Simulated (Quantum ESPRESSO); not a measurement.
# AlN (P6_3mc): zone-centre phonons, part 2 of 3

Which modes does AlN (P6_3mc) have at the zone centre?

Quantum ESPRESSO 7.5; DFT LDA, scalar-relativistic, plane waves, PseudoDojo norm-conserving pseudopotentials.

So far. Step 2 (A first look): A gap of 4.3 eV opens on this mesh, so the crystal is taken as an insulator; the start stands at -5.9 GPa. Step 4 (Self-consistent run for the response): The cell stands at 0.017 GPa, close enough for phonons. The relaxed cell has a = 3.082, c = 4.933 Å (conventional setting).

The database entry behind the starting cell differs from later determinations by our own check (inner coordinate u about 0.002 short), so it need not match the best structure at ambient conditions.

### Step 5. Linear response at Γ

At q = 0 one unit cell holds all displacements; symmetry groups them into irreducible representations that are solved one by one. The response to a field gives ε∞ and the Born charges, which polar modes need.

The input, ph.in:

```
phonons
 &inputph
    prefix='x',
    outdir='./tmp',
    fildyn='g.dyn',
    tr2_ph=1.0d-18,
    epsil=.true.,
 /
0.000000000000 0.000000000000 0.000000000000
```

The run is started by

```console
OMP_NUM_THREADS=1 mpirun -n 8 ph.x -nk 8 -in ph.in > ph.out
```

The program printed:

```text
[banners, grids, parts of the stress and lines that vanish by symmetry left out]
[banner, memory and clock lines left out]
Program PHONON v.7.5

     ./tmp/x.save/

     IMPORTANT: XC functional enforced from input :
     Exchange-correlation= PW
                           (   1   4   0   0   0   0   0)
     Any further DFT definition will be discarded
     Please, verify this is what you really want

     G-vector sticks info

     Reading collected, re-writing distributed wavefunctions in ./tmp/

     Number and degeneracy of irreps per q-point
       N         xq(1)         xq(2)         xq(3)   N irreps
       1   0.000000000   0.000000000   0.000000000       8
        1   1   1   1   2   2   2   2

     Calculation of q =    0.0000000   0.0000000   0.0000000

     phonons

     bravais-lattice index     =            4
     lattice parameter (alat)  =       5.8242  a.u.
     unit-cell volume          =     273.8651 (a.u.)^3
     number of atoms/cell      =            4
     number of atomic types    =            2
     kinetic-energy cut-off    =      92.0000  Ry
     charge density cut-off    =     368.0000  Ry
     convergence threshold     =      1.0E-18
     beta                      =       0.7000
     number of iterations used =            4
     Exchange-correlation= PW
                           (   1   4   0   0   0   0   0)

     celldm(1)=    5.82419  celldm(2)=    0.00000  celldm(3)=    1.60066
     celldm(4)=    0.00000  celldm(5)=    0.00000  celldm(6)=    0.00000

     crystal axes: (cart. coord. in units of alat)
               a(1) = (  1.0000  0.0000  0.0000 )
               a(2) = ( -0.5000  0.8660  0.0000 )
               a(3) = (  0.0000  0.0000  1.6007 )

     reciprocal axes: (cart. coord. in units 2 pi/alat)
               b(1) = (  1.0000  0.5774 -0.0000 )
               b(2) = (  0.0000  1.1547  0.0000 )
               b(3) = (  0.0000 -0.0000  0.6247 )

     Atoms inside the unit cell:

     Cartesian axes

     site n.  atom      mass           positions (alat units)
        1  Al     26.9815   tau(    1) = (   -0.00000    0.57735   -0.00156  )
        2  Al     26.9815   tau(    2) = (    0.50000    0.28868    0.79877  )
        3  N      14.0070   tau(    3) = (   -0.00000    0.57735    0.60981  )
        4  N      14.0070   tau(    4) = (    0.50000    0.28868    1.41014  )

     Computing dynamical matrix for
                    q = (   0.0000000   0.0000000   0.0000000 )

     13 Sym.Ops. (with q -> -q+G )

     G cutoff =  316.1981  (  32619 G-vectors)     FFT grid: ( 36, 36, 60)
     number of k points=    36
                       cart. coord. in units 2pi/alat
        k(    1) = (   0.0000000   0.0000000   0.0000000), wk =   0.0061728
        k(    2) = (   0.0000000   0.0000000   0.1561855), wk =   0.0123457
        k(    3) = (   0.0000000   0.0000000  -0.3123710), wk =   0.0061728
        [... further k-points left out ...]

     PseudoPot. # 1 for Al read from file:
     ./pseudo/Al.upf
     Pseudo is Norm-conserving + core correction, Zval =  3.0
     Using radial grid of 1854 points,  6 beta functions with:
                l(1) =   0
                l(2) =   0
                l(3) =   1
                l(4) =   1
                l(5) =   2
                l(6) =   2

     PseudoPot. # 2 for N  read from file:
     ./pseudo/N.upf
     Pseudo is Norm-conserving + core correction, Zval =  5.0
     Using radial grid of 1058 points,  4 beta functions with:
                l(1) =   0
                l(2) =   0
                l(3) =   1
                l(4) =   1

     Mode symmetry, C_6v (6mm)  point group:

     Electric field:
     Dielectric constant
     Born effective charges as d Force / d E

     Atomic displacements:
     There are    8 irreducible representations

     Representation     1      1 modes -  To be done

     Representation     2      1 modes -  To be done

     Representation     3      1 modes -  To be done

     Representation     4      1 modes -  To be done

     Representation     5      2 modes -  To be done

     Representation     6      2 modes -  To be done

     Representation     7      2 modes -  To be done

     Representation     8      2 modes -  To be done

     Alpha used in Ewald sum =   2.8000

     Electric Fields Calculation

      iter #   1   av.it.:   7.3
      thresh= 1.000E-02 alpha_mix =  0.700 |ddv_scf|^2 =  4.197E-08

      iter #   2   av.it.:  12.9
      thresh= 2.049E-05 alpha_mix =  0.700 |ddv_scf|^2 =  5.259E-10

      iter #   3   av.it.:  13.3
      thresh= 2.293E-06 alpha_mix =  0.700 |ddv_scf|^2 =  1.741E-10

      iter #   4   av.it.:  12.3
      thresh= 1.319E-06 alpha_mix =  0.700 |ddv_scf|^2 =  1.966E-11

      iter #   5   av.it.:  12.6
      thresh= 4.434E-07 alpha_mix =  0.700 |ddv_scf|^2 =  9.458E-14

      iter #   6   av.it.:  12.4
      thresh= 3.075E-08 alpha_mix =  0.700 |ddv_scf|^2 =  4.398E-16

      iter #   7   av.it.:  12.7
      thresh= 2.097E-09 alpha_mix =  0.700 |ddv_scf|^2 =  1.000E-17

      iter #   8   av.it.:  12.8
      thresh= 3.163E-10 alpha_mix =  0.700 |ddv_scf|^2 =  3.489E-20

     End of electric fields calculation

          Dielectric constant in cartesian axis

          (       4.347000850       0.000000000       0.000000000 )
          (      -0.000000000       4.347000850      -0.000000000 )
          (       0.000000000      -0.000000000       4.562027616 )

          Effective charges (d Force / dE) in cartesian axis without acoustic sum rule applied (asr)

           atom    1  Al    Mean Z*:        2.56237
      Ex  (        2.50837        0.00000        0.00000 )
      Ey  (        0.00000        2.50837        0.00000 )
      Ez  (        0.00000       -0.00000        2.67036 )
           atom    2  Al    Mean Z*:        2.56237
      Ex  (        2.50837        0.00000        0.00000 )
      Ey  (        0.00000        2.50837       -0.00000 )
      Ez  (        0.00000       -0.00000        2.67036 )
           atom    3  N     Mean Z*:       -2.56194
      Ex  (       -2.50838       -0.00000        0.00000 )
      Ey  (       -0.00000       -2.50838        0.00000 )
      Ez  (        0.00000        0.00000       -2.66906 )
           atom    4  N     Mean Z*:       -2.56194
      Ex  (       -2.50838        0.00000        0.00000 )
      Ey  (        0.00000       -2.50838        0.00000 )
      Ez  (        0.00000        0.00000       -2.66906 )

          Effective charges Sum: Mean:        0.00085
             -0.00003        0.00000        0.00000
              0.00000       -0.00003        0.00000
              0.00000        0.00000        0.00261

          Effective charges (d Force / dE) in cartesian axis with asr applied:
           atom    1  Al    Mean Z*:        2.56215
      E*x (        2.50838       -0.00000        0.00000 )
      E*y (        0.00000        2.50838        0.00000 )
      E*z (       -0.00000       -0.00000        2.66971 )
           atom    2  Al    Mean Z*:        2.56215
      E*x (        2.50838       -0.00000       -0.00000 )
      E*y (       -0.00000        2.50838       -0.00000 )
      E*z (       -0.00000       -0.00000        2.66971 )
           atom    3  N     Mean Z*:       -2.56215
      E*x (       -2.50838       -0.00000       -0.00000 )
      E*y (       -0.00000       -2.50838       -0.00000 )
      E*z (       -0.00000        0.00000       -2.66971 )
           atom    4  N     Mean Z*:       -2.56215
      E*x (       -2.50838        0.00000       -0.00000 )
      E*y (        0.00000       -2.50838        0.00000 )
      E*z (        0.00000        0.00000       -2.66971 )

     Representation #   1 mode #   1

     Self-consistent Calculation

      iter #   1   av.it.:   7.2
      thresh= 1.000E-02 alpha_mix =  0.700 |ddv_scf|^2 =  1.475E-06

      iter #   2   av.it.:  11.4
      thresh= 1.215E-04 alpha_mix =  0.700 |ddv_scf|^2 =  1.289E-08

      iter #   3   av.it.:  11.8
      thresh= 1.135E-05 alpha_mix =  0.700 |ddv_scf|^2 =  2.700E-10

      iter #   4   av.it.:  12.1
      thresh= 1.643E-06 alpha_mix =  0.700 |ddv_scf|^2 =  6.934E-11

      iter #   5   av.it.:  11.5
      thresh= 8.327E-07 alpha_mix =  0.700 |ddv_scf|^2 =  8.170E-13

      iter #   6   av.it.:  11.6
      thresh= 9.039E-08 alpha_mix =  0.700 |ddv_scf|^2 =  1.824E-15

[...]
End of self-consistent calculation

     Convergence has been achieved

     Representation #   2 mode #   2

     Self-consistent Calculation

[...]
End of self-consistent calculation

     Convergence has been achieved

     Representation #   3 mode #   3

     Self-consistent Calculation

[...]
End of self-consistent calculation

     Convergence has been achieved

     Representation #   4 mode #   4

     Self-consistent Calculation

[...]
End of self-consistent calculation

     Convergence has been achieved

     Representation #   5 modes #   5   6

     Self-consistent Calculation

[...]
End of self-consistent calculation

     Convergence has been achieved

     Representation #   6 modes #   7   8

     Self-consistent Calculation

[...]
End of self-consistent calculation

     Convergence has been achieved

     Representation #   7 modes #   9  10

     Self-consistent Calculation

[...]
End of self-consistent calculation

     Convergence has been achieved

     Representation #   8 modes #  11  12

     Self-consistent Calculation

      iter #   1   av.it.:   7.4
      thresh= 1.000E-02 alpha_mix =  0.700 |ddv_scf|^2 =  4.803E-07

      iter #   2   av.it.:  12.6
      thresh= 6.930E-05 alpha_mix =  0.700 |ddv_scf|^2 =  6.865E-09

      iter #   3   av.it.:  12.7
      thresh= 8.286E-06 alpha_mix =  0.700 |ddv_scf|^2 =  5.472E-11

      iter #   4   av.it.:  12.5
      thresh= 7.398E-07 alpha_mix =  0.700 |ddv_scf|^2 =  4.839E-13

      iter #   5   av.it.:  12.3
      thresh= 6.957E-08 alpha_mix =  0.700 |ddv_scf|^2 =  2.725E-15

      iter #   6   av.it.:  12.4
      thresh= 5.220E-09 alpha_mix =  0.700 |ddv_scf|^2 =  1.404E-17

      iter #   7   av.it.:  12.4
      thresh= 3.747E-10 alpha_mix =  0.700 |ddv_scf|^2 =  4.030E-19

     End of self-consistent calculation

     Convergence has been achieved

     Number of q in the star =    1
     List of q in the star:
          1   0.000000000   0.000000000   0.000000000

          Dielectric constant in cartesian axis

          (       4.347000850       0.000000000       0.000000000 )
          (      -0.000000000       4.347000850      -0.000000000 )
          (       0.000000000      -0.000000000       4.562027616 )

          Effective charges (d Force / dE) in cartesian axis without acoustic sum rule applied (asr)

           atom    1  Al    Mean Z*:        2.56237
      Ex  (        2.50837        0.00000        0.00000 )
      Ey  (        0.00000        2.50837        0.00000 )
      Ez  (        0.00000       -0.00000        2.67036 )
           atom    2  Al    Mean Z*:        2.56237
      Ex  (        2.50837        0.00000        0.00000 )
      Ey  (        0.00000        2.50837       -0.00000 )
      Ez  (        0.00000       -0.00000        2.67036 )
           atom    3  N     Mean Z*:       -2.56194
      Ex  (       -2.50838       -0.00000        0.00000 )
      Ey  (       -0.00000       -2.50838        0.00000 )
      Ez  (        0.00000        0.00000       -2.66906 )
           atom    4  N     Mean Z*:       -2.56194
      Ex  (       -2.50838        0.00000        0.00000 )
      Ey  (        0.00000       -2.50838        0.00000 )
      Ez  (        0.00000        0.00000       -2.66906 )

          Effective charges Sum: Mean:        0.00085
             -0.00003        0.00000        0.00000
              0.00000       -0.00003        0.00000
              0.00000        0.00000        0.00261

          Effective charges (d Force / dE) in cartesian axis with asr applied:
           atom    1  Al    Mean Z*:        2.56215
      E*x (        2.50838       -0.00000        0.00000 )
      E*y (        0.00000        2.50838        0.00000 )
      E*z (       -0.00000       -0.00000        2.66971 )
           atom    2  Al    Mean Z*:        2.56215
      E*x (        2.50838       -0.00000       -0.00000 )
      E*y (       -0.00000        2.50838       -0.00000 )
      E*z (       -0.00000       -0.00000        2.66971 )
           atom    3  N     Mean Z*:       -2.56215
      E*x (       -2.50838       -0.00000       -0.00000 )
      E*y (       -0.00000       -2.50838       -0.00000 )
      E*z (       -0.00000        0.00000       -2.66971 )
           atom    4  N     Mean Z*:       -2.56215
      E*x (       -2.50838        0.00000       -0.00000 )
      E*y (        0.00000       -2.50838        0.00000 )
      E*z (        0.00000        0.00000       -2.66971 )

     Diagonalizing the dynamical matrix

     q = (    0.000000000   0.000000000   0.000000000 )

 **************************************************************************
     freq (    1) =       0.036107 [THz] =       1.204404 [cm-1]
     freq (    2) =       0.036259 [THz] =       1.209455 [cm-1]
     freq (    3) =       0.036259 [THz] =       1.209455 [cm-1]
     freq (    4) =       7.242095 [THz] =     241.570272 [cm-1]
     freq (    5) =       7.242095 [THz] =     241.570272 [cm-1]
     freq (    6) =      16.633441 [THz] =     554.831857 [cm-1]
     freq (    7) =      18.748346 [THz] =     625.377520 [cm-1]
     freq (    8) =      20.171530 [THz] =     672.849800 [cm-1]
     freq (    9) =      20.171530 [THz] =     672.849800 [cm-1]
     freq (   10) =      20.491617 [THz] =     683.526769 [cm-1]
     freq (   11) =      20.491617 [THz] =     683.526769 [cm-1]
     freq (   12) =      22.061570 [THz] =     735.894766 [cm-1]
 **************************************************************************

     Mode symmetry, C_6v (6mm)  point group:

     freq (   1-   1) =          1.2  [cm-1]   --> A_1             I+R
     freq (   2-   3) =          1.2  [cm-1]   --> E_1             I+R
     freq (   4-   5) =        241.6  [cm-1]   --> E_2             R
     freq (   6-   6) =        554.8  [cm-1]   --> B_1
     freq (   7-   7) =        625.4  [cm-1]   --> A_1             I+R
     freq (   8-   9) =        672.8  [cm-1]   --> E_2             R
     freq (  10-  11) =        683.5  [cm-1]   --> E_1             I+R
     freq (  12-  12) =        735.9  [cm-1]   --> B_1
```

Wall time 2.1 min (8 MPI ranks of Arm Neoverse V1, shared host).

This step gave:

```yaml
miss_of_the_charge_sum_rule: 0.002600 e
largest_acoustic_frequency_at_the_zone_centre_before_the_sum_rule: 1.21 cm⁻¹
highest_optical_zone_centre_mode_no_lo_to_term: 735.9 cm⁻¹
lowest_optical_zone_centre_mode: 241.6 cm⁻¹
mean_high_frequency_dielectric_constant: 4.419
largest_born_charge_in_size_third_of_the_trace: 2.562 e
```

Born charge (rows field, columns displacement), before the sum rule (e), principal values of the symmetric part by kind of site:

| atom | atoms with these values | low | middle | high | mean |
| --- | --- | --- | --- | --- | --- |
| Al1 | 2 | 2.51 | 2.51 | 2.67 | 2.56 |
| N3 | 2 | -2.67 | -2.51 | -2.51 | -2.56 |

In full for N3:

```
-2.51  0.00  0.00
 0.00 -2.51  0.00
 0.00  0.00 -2.67
```

High-frequency dielectric tensor:

```
4.35 0.00 0.00
0.00 4.35 0.00
0.00 0.00 4.56
```

The acoustic modes at Γ come out as far as 1.2 cm⁻¹ from zero, where they should vanish, a small numerical error; the Born charges miss their sum rule by 0.0026 e, which is good.

### Step 6. Modes with the sum rule

A rigid shift of the crystal must cost nothing, but grids and finite bases break this; the acoustic sum rule is imposed before the matrix is diagonalised again. With Born charges the intensities follow, and the static dielectric tensor.

The input, dynmat.in:

```
 &input
    fildyn='g.dyn',
    asr='crystal',
    fileig='dynmat.eig',
    lperm=.true.,
 /
```

The run is started by

```console
dynmat.x -in dynmat.in > dynmat.out
```

The program printed:

```text
[banner, memory and clock lines left out]
Program DYNMAT v.7.5

     Reading Dynamical Matrix from file g.dyn
     ...Force constants read
     ...epsilon and Z* read
     Acoustic Sum Rule: || Z*(ASR) - Z*(orig)|| =    1.303047E-03
     Acoustic Sum Rule: ||dyn(ASR) - dyn(orig)||=    6.919733E-06
     A direction for q was not specified:TO-LO splitting will be absent

     Polarizability (A^3 units)
     multiply by 0.467386 for Clausius-Mossotti correction
        10.809015   -0.000000    0.000000
         0.000000   10.809015   -0.000000
         0.000000   -0.000000   11.503436

     IR activities are in (D/A)^2/amu units

# mode   [cm-1]    [THz]      IR
    1     -0.00   -0.0000    0.0000
    2     -0.00   -0.0000    0.0000
    3     -0.00   -0.0000    0.0000
    4    241.57    7.2421    0.0000
    5    241.57    7.2421    0.0000
    6    554.83   16.6334    0.0000
    7    625.38   18.7483   35.6679
    8    672.85   20.1715    0.0000
    9    672.85   20.1715    0.0000
   10    683.53   20.4916   31.4872
   11    683.53   20.4916   31.4872
   12    735.89   22.0616    0.0000

Electronic dielectric permittivity tensor (relative, adimensional)
         4.347001   -0.000000    0.000000
         0.000000    4.347001   -0.000000
         0.000000   -0.000000    4.562028

 ... with zone-center polar mode contributions
         7.888913   -0.000000    0.000000
        -0.000000    7.888913   -0.000000
         0.000000   -0.000000    9.355023

[end of the log left out, with the tail of the file of modes that dynmat.x writes under the same name]
```

Elapsed: 0.45 s, on 1 thread.

Read from the output:

```yaml
mean_static_dielectric_constant: 8.378
```

Unit eigenvectors of the mass-weighted matrix after the sum rule; no LO-TO term. The modes at Γ (shares of kinetic energy by element, %):

| mode | frequency (cm⁻¹) | symmetry | Al % | N % |
| --- | --- | --- | --- | --- |
| 1 | 0.0 | acoustic | 66 | 34 |
| 2 | 0.0 | acoustic | 66 | 34 |
| 3 | 0.0 | acoustic | 66 | 34 |
| 4 | 241.6 | E2 | 71 | 29 |
| 5 | 241.6 | E2 | 71 | 29 |
| 6 | 554.8 | B1 | 100 | 0 |
| 7 | 625.4 | A1 | 34 | 66 |
| 8 | 672.8 | E2 | 29 | 71 |
| 9 | 672.8 | E2 | 29 | 71 |
| 10 | 683.5 | E1 | 34 | 66 |
| 11 | 683.5 | E1 | 34 | 66 |
| 12 | 735.9 | B1 | 0 | 100 |

Displacements in mode 5 (241.6 cm⁻¹), the largest set to 1:
```
Al1  1.00  0.20  0.00
Al2 -1.00 -0.20  0.00
N3  -0.89 -0.17  0.00
N4   0.89  0.17  0.00
```

Displacements in mode 12 (735.9 cm⁻¹), the largest set to 1:
```
Al1  0.00  0.00  0.00
Al2  0.00  0.00  0.00
N3   0.00  0.00  1.00
N4   0.00  0.00 -1.00
```

Degenerate modes summed, no LO-TO term. Infrared lines, with heights relative to the strongest:

| position (cm⁻¹) | lines merged | label | IR intensity, relative |
| --- | --- | --- | --- |
| 242 | 2 | E2 | 0.0 |
| 555 | 1 | B1 | 0.0 |
| 625 | 1 | A1 | 57 |
| 673 | 2 | E2 | 0.0 |
| 684 | 2 | E1 | 100 |
| 736 | 1 | B1 | 0.0 |

Static dielectric tensor (ions relaxed, fixed cell):

```
7.89 0.00 0.00
0.00 7.89 0.00
0.00 0.00 9.36
```

The rule moves no optical mode by more than 0.1 cm⁻¹.

(Part 2 of 3 ends here.)

[Host names and launcher messages were left out of these logs when they were recorded.]

[Logs are printed without paths, hosts, clocks, repeated set-up lines and the standing remarks that a program may print on its own settings, such as how far it seeks lower states.]

[Hosts, paths, dates, database ids (printed as entryN), source tags and the programs' standing remarks are cut or masked in the printed files.]
